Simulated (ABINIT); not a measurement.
## Quasiparticle gap of PtSeS (P3m1) in ABINIT

How does a plane-wave GW calculation on PtSeS (P3m1) run from the first input to the gap?

Main program and level: ABINIT 10.8.3; LDA and many-body steps on it, plane waves.

## (1) Starting point

Symmetry: P3m1, No. 156, trigonal system. The conventional cell has a = 3.682 Å, b = 3.682 Å, c = 5.426 Å, α = 90.00°, β = 90.00°, γ = 120.00°. Pt has 3 S at 2.44 Å and 3 Se at 2.51 Å nearest. Nearest to Se lie 3 Pt at 2.51 Å. Nearest to S lie 3 Pt at 2.44 Å. Farther neighbours and most contacts between anions are not listed.

As a file:

```cif
data_structure
_symmetry_space_group_name_H-M 'P3m1'
_symmetry_Int_Tables_number 156
_cell_length_a 3.6825
_cell_length_b 3.6825
_cell_length_c 5.4264
_cell_angle_alpha 90.000
_cell_angle_beta 90.000
_cell_angle_gamma 120.000
_cell_volume 63.73
loop_
_atom_site_label
_atom_site_type_symbol
_atom_site_symmetry_multiplicity
_atom_site_Wyckoff_symbol
_atom_site_fract_x
_atom_site_fract_y
_atom_site_fract_z
_atom_site_occupancy
Pt1 Pt 1 b 0.33333 0.66667 0.00807 1
Se1 Se 1 a 0.00000 0.00000 0.76167 1
S1 S 1 c 0.66667 0.33333 0.23026 1
```

The cell and positions are those that the Materials Project relaxed with its own functionals (PBE, PBE+U or r2SCAN), kept fixed. Spin-orbit coupling is left out unless a step names it.

## (2) Ground state

This step: ABINIT 10.8.3; DFT, LDA, plane waves, norm-conserving pseudopotentials.

The ground-state density comes first.

Contents of run.abi:

```
acell 3*1.0 Angstrom
rprim 
  3.682483399834 -0.000000000008 0.000000000000
  -1.841241699910 3.189124173275 0.000000000000
  0.000000000000 0.000000000000 5.426380000000
ntypat 3
znucl 78 34 16
natom 3
typat 1 2 3
xred 
  0.333333333333 0.666666666667 0.008069000000
  -0.000000000000 0.000000000000 0.761670000000
  0.666666666667 0.333333333333 0.230261000000
pp_dirpath "pseudos"
pseudos "Pt.upf, Se.upf, S.upf"
ecut 48
ngkpt 6 6 4
nshiftk 1
shiftk 0 0 0
kptopt 1
chksymbreak 0
nband 29
occopt 1
tolvrs 1e-10
nstep 60
prtwf 0
optforces 0
optstress 0
indata_prefix "in"
outdata_prefix "out"
tmpdata_prefix "tmp"
```

Run with:

```
OMP_NUM_THREADS=1 mpirun -n 4 abinit run.abi > log
```

Numbers of over 12 decimals in the logs are rounded to 6 here.

Output:

```text
.Version 10.8.3 of ABINIT. v10.8.2 released Aug 2026.

 Symmetries : space group P3 m 1 (#156); Bravais hP (primitive hexag.)
================================================================================
 Values of the parameters that define the memory need of the present run
     intxc =       0    ionmov =       0      iscf =       7    lmnmax =       8
     lnmax =       8     mgfft =      64  mpssoang =       4    mqgrid =    3199
     natom =       3  nloc_mem =       1    nspden =       1   nspinor =       1
    nsppol =       1      nsym =       6    n1xccc =    2501    ntypat =       3
    occopt =       1   xclevel =       1
-    mband =          29        mffmem =           1         mkmem =           6
       mpw =        6852          nfft =      129600          nkpt =          24
================================================================================
  Rough estimation (10% accuracy) of disk space for files :
================================================================================

--------------------------------------------------------------------------------
------------- Echo of variables that govern the present computation ------------
--------------------------------------------------------------------------------
 -outvars: echo values of preprocessed input variables --------
            acell      1.8897261259E+00  1.8897261259E+00  1.8897261259E+00 Bohr

      chksymbreak           0
             ecut      4.80000000E+01 Hartree
-          fftalg         312

              ixc       -1012
              kpt      0.00000000E+00  0.00000000E+00  0.00000000E+00
                       1.66666667E-01  0.00000000E+00  0.00000000E+00
                       3.33333333E-01  0.00000000E+00  0.00000000E+00
                       5.00000000E-01  0.00000000E+00  0.00000000E+00
                       1.66666667E-01  1.66666667E-01  0.00000000E+00
                       3.33333333E-01  1.66666667E-01  0.00000000E+00
                       3.33333333E-01  3.33333333E-01  0.00000000E+00
                       0.00000000E+00  0.00000000E+00  2.50000000E-01
                       1.66666667E-01  0.00000000E+00  2.50000000E-01
   [... 13 further rows ...]
                       3.33333333E-01  1.66666667E-01  5.00000000E-01
                       3.33333333E-01  3.33333333E-01  5.00000000E-01
         kptrlatt        6    0    0      0    6    0      0    0    4
          kptrlen      4.10174882E+01
P           mkmem           6
            natom           3
            nband          29
            ngfft          45      45      64
             nkpt          24
            nstep          60
             nsym           6
           ntypat           3
              occ      2.000000  2.000000  2.000000  2.000000  2.000000  2.000000
                       2.000000  2.000000  2.000000  2.000000  2.000000  2.000000
                       2.000000  2.000000  2.000000  2.000000  2.000000  2.000000
                       2.000000  2.000000  2.000000  2.000000  2.000000  2.000000
                       0.000000  0.000000  0.000000  0.000000  0.000000
        optforces           0
        optstress           0
            prtwf           0
            rprim      3.6824833998E+00 -8.0000000000E-12  0.0000000000E+00
[...]
spgroup         156

           tolvrs      1.00000000E-10

             xred      3.3333333333E-01  6.6666666667E-01  8.0690000000E-03
[...]
znucl       78.00000   34.00000   16.00000

================================================================================

 chkinp: Checking input parameters for consistency.

================================================================================
== DATASET  1 ==================================================================
-   mpi_nproc: 4, omp_nthreads: 1 (-1 if OMP is not activated)

--- !DatasetInfo
iteration_state: {dtset: 1, }
dimensions: {natom: 3, nkpt: 24, mband: 29, nsppol: 1, nspinor: 1, nspden: 1, mpw: 6852, }
cutoff_energies: {ecut:  48.0, pawecutdg:  -1.0, }
electrons: {nelect:   4.80000000E+01, charge:   0.00000000E+00, occopt:   1.00000000E+00, tsmear:   1.00000000E-02, }

 Real(R)+Recip(G) space primitive vectors, cartesian coordinates (Bohr,Bohr^-1):
 R(1)=  6.9588851  0.0000000  0.0000000  G(1)=  0.1437012  0.0829659  0.0000000
 R(2)= -3.4794425  6.0265713  0.0000000  G(2)=  0.0000000  0.1659318  0.0000000
 R(3)=  0.0000000  0.0000000 10.2543721  G(3)=  0.0000000  0.0000000  0.0975194
 Unit cell volume ucvol=  4.3005008E+02 bohr^3
 Angles (23,13,12)=  9.00000000E+01  9.00000000E+01  1.20000000E+02 degrees

 getcut: wavevector=  0.0000  0.0000  0.0000  ngfft=  45  45  64
         ecut(hartree)=     48.000   => boxcut(ratio)=   2.00118

--- Pseudopotential description ------------------------------------------------
- Pt Generated using ONCVPSP code by D. R. Hamann
- 78.00000  18.00000  180309                  znucl, zion, pspdat
12 -1012 3 -1 1340                            pspcod,pspxc,lmax,lloc,mmax
     nproj     2     2     2     2
  pspatm : epsatm=   26.53268550
         --- l  ekb(1:nproj) -->
[...]
pspatm: atomic psp has been read  and splines computed

- Se Generated using ONCVPSP code by D. R. Hamann
- 34.00000  24.00000  180309                  znucl, zion, pspdat
12 -1012 2 -1 1198                            pspcod,pspxc,lmax,lloc,mmax
     nproj     2     2     2     0
  pspatm : epsatm=   25.89836092
         --- l  ekb(1:nproj) -->
[...]
pspatm: atomic psp has been read  and splines computed

- S Generated using ONCVPSP code by D. R. Hamann
- 16.00000   6.00000  180309                  znucl, zion, pspdat
12 -1012 2 -1 1132                            pspcod,pspxc,lmax,lloc,mmax
     nproj     2     2     2     0
  pspatm : epsatm=    8.64647033
         --- l  ekb(1:nproj) -->
[...]
pspatm: atomic psp has been read  and splines computed

   2.93172080E+03                                ecore*ucvol(ha*bohr**3)
--------------------------------------------------------------------------------

_setup2: Arith. and geom. avg. npw (full set) are    6831.799    6831.788

================================================================================

--- !BeginCycle
iteration_state: {dtset: 1, }
solver: {iscf: 7, nstep: 60, nline: 4, wfoptalg: 0, }
tolerances: {tolvrs: 1.00E-10, }

     iter   Etot(hartree)      deltaE(h)  residm     vres2
 ETOT  1  -480.91077386694    -4.809E+02 2.330E+00 3.272E+03
 ETOT  2  -482.48341154365    -1.573E+00 4.094E-02 8.760E+03
 ETOT  3  -483.24694749483    -7.635E-01 1.451E-02 2.847E+02
 ETOT  4  -483.25764056213    -1.069E-02 9.576E-03 1.247E+02
 ETOT  5  -483.25951120399    -1.871E-03 2.709E-03 9.127E+01
 ETOT  6  -483.26398818804    -4.477E-03 1.868E-03 1.473E+01
 ETOT  7  -483.26477785837    -7.897E-04 1.071E-03 2.099E+00
 ETOT  8  -483.26489264318    -1.148E-04 1.595E-03 7.447E-02
 ETOT  9  -483.26489661527    -3.972E-06 8.403E-04 5.188E-04
 ETOT 10  -483.26489664027    -2.499E-08 1.108E-03 2.011E-06
 ETOT 11  -483.26489664037    -1.050E-10 4.668E-04 1.298E-07
 ETOT 12  -483.26489664038    -1.353E-11 5.680E-04 1.028E-08
 ETOT 13  -483.26489664035     3.001E-11 2.106E-04 6.389E-09
 ETOT 14  -483.26489664036    -8.072E-12 2.480E-04 3.185E-11

 At SCF step   14       vres2   =  3.18E-11 < tolvrs=  1.00E-10 =>converged.

--- !ResultsGS
iteration_state: {dtset: 1, }
comment   : Summary of ground state results
lattice_vectors:
- [  6.9588851,  -0.0000000,   0.0000000, ]
- [ -3.4794425,   6.0265713,   0.0000000, ]
- [  0.0000000,   0.0000000,  10.2543721, ]
lattice_lengths: [   6.95889,    6.95889,   10.25437, ]
lattice_angles: [ 90.000,  90.000, 120.000, ] # degrees, (23, 13, 12)
lattice_volume:   4.3005008E+02
convergence: {deltae: -8.072E-12, res2:  3.185E-11, residm:  2.480E-04, diffor:  0.000E+00, }
etotal    :  -4.83264897E+02
entropy   :   0.00000000E+00
fermie    :   2.47922502E-01
cartesian_stress_tensor: null
pressure_GPa: null
xred      :
- [  3.3333E-01,   6.6667E-01,   8.0690E-03, Pt]
- [ -3.3336E-13,   3.3325E-13,   7.6167E-01, Se]
- [  6.6667E-01,   3.3333E-01,   2.3026E-01,  S]
cartesian_forces: null
force_length_stats: {min: null, max: null, mean: null, }

 Integrated electronic density in atomic spheres:
 ------------------------------------------------
 Atom  Sphere_radius  Integrated_density
[...]
2        2.00000         21.18595235
    3        2.00000          3.81259634
================================================================================

 ----iterations are completed or convergence reached----

 Mean square residual over all n,k,spin=   40.976E-08; max=  24.798E-05
 reduced coordinates (array xred) for    3 atoms
       0.333333333333      0.666666666667      0.008069000000
      -0.000000000000      0.000000000000      0.761670000000
       0.666666666666      0.333333333334      0.230261000000
 rms dE/dt=  0.0000E+00; max dE/dt=  0.0000E+00; dE/dt below (all hartree)
    1       0.000000000000      0.000000000000      0.000000000000
    2       0.000000000000      0.000000000000      0.000000000000
    3       0.000000000000      0.000000000000      0.000000000000

 cartesian coordinates (angstrom) at end:
    1      2.83e-12     2.126083     0.043785
    2     -1.84e-12     1.06e-12     4.133111
    3      1.841242     1.063041     1.249484
 length scales=  1.889726125908  1.889726125908  1.889726125908 bohr
              =  1.000000000000  1.000000000000  1.000000000000 angstroms
 prteigrs : about to open file out_EIG
 Fermi (or HOMO) energy (hartree) =   0.24792   Average Vxc (hartree)=  -0.40593
 Eigenvalues (hartree) for nkpt=  24  k points:
 kpt#   1, nband= 29, wtk=  0.00694, kpt=  0.0000  0.0000  0.0000 (reduced coord)
  -7.37905   -5.17573   -5.17573   -5.17439   -3.40466   -1.71604   -1.71604   -1.71306
  -1.52665   -1.52665   -1.52542   -1.52542   -1.52499   -0.29725   -0.20918    0.01444
   0.02819    0.02819    0.11902    0.11902    0.17202    0.21664    0.21664    0.24792
   0.32074    0.32074    0.40088    0.41522    0.53298
 prteigrs : prtvol=0 or 1, do not print more k-points.

--- !EnergyTerms
iteration_state     : {dtset: 1, }
comment             : Components of total free energy in Hartree
kinetic             :  1.86869164162552E+02
hartree             :  1.96482648685905E+02
xc                  : -5.90906967385238E+01
Ewald energy        : -2.11432793956029E+02
psp_core            :  6.81716139936294E+00
local_psp           : -5.24114847626960E+02
non_local_psp       : -7.87955325666699E+01
total_energy        : -4.83264896640363E+02
total_energy_eV     : -1.31503077616050E+04
band_energy         : -7.70998992149955E+01

== END DATASET(S) ==============================================================
================================================================================

 -outvars: echo values of variables after computation  --------
           etotal     -4.8326489664E+02
            nband          29
             nkpt          24
          spgroup         156
 [... the other variables as echoed above ...]

 Calculation completed.
```

The job ended after 1.7 min (4 MPI ranks of Intel Xeon Platinum 8259CL at 2.50GHz (Skylake/Cascade Lake), shared host; peak memory 0.46 GiB; 6.6 min of CPU time).

Numbers from this step:

```yaml
total_energy: -13150.3078 eV
gap: 0.3883 eV
k_of_the_valence_top: 0, 0, 0
k_of_the_conduction_bottom: 0.3333, 0.3333, 0
least_direct_gap: 1.145 eV
```

The gap is indirect, with the least direct gap 0.76 eV higher.

(Continued in part 2 of 3.)

[Paths, hosts, dates, memory and timing lines, banners, echoed tables and standing remarks are left out of the program output.]

[Logs are printed without paths, hosts, clocks, repeated set-up lines and the standing remarks that a program may print on its own settings, such as how far it seeks lower states.]

[Runs of the session that timed out or met a known fault of the program may be left out.]

[Hosts, paths, dates, database ids (printed as entryN), source tags and the programs' standing remarks are cut or masked in the printed files.]

[G0W0 gaps are taken among the corrected bands and points alone; a level outside them can change the order at an edge.]

[Where the unnamed code stands beside ABINIT at settings called matched, ABINIT's density can come from a denser mesh and the files from another edition; pairs whose starting gaps differed by over 0.03 eV were left out, so agreement reads better than it is.]
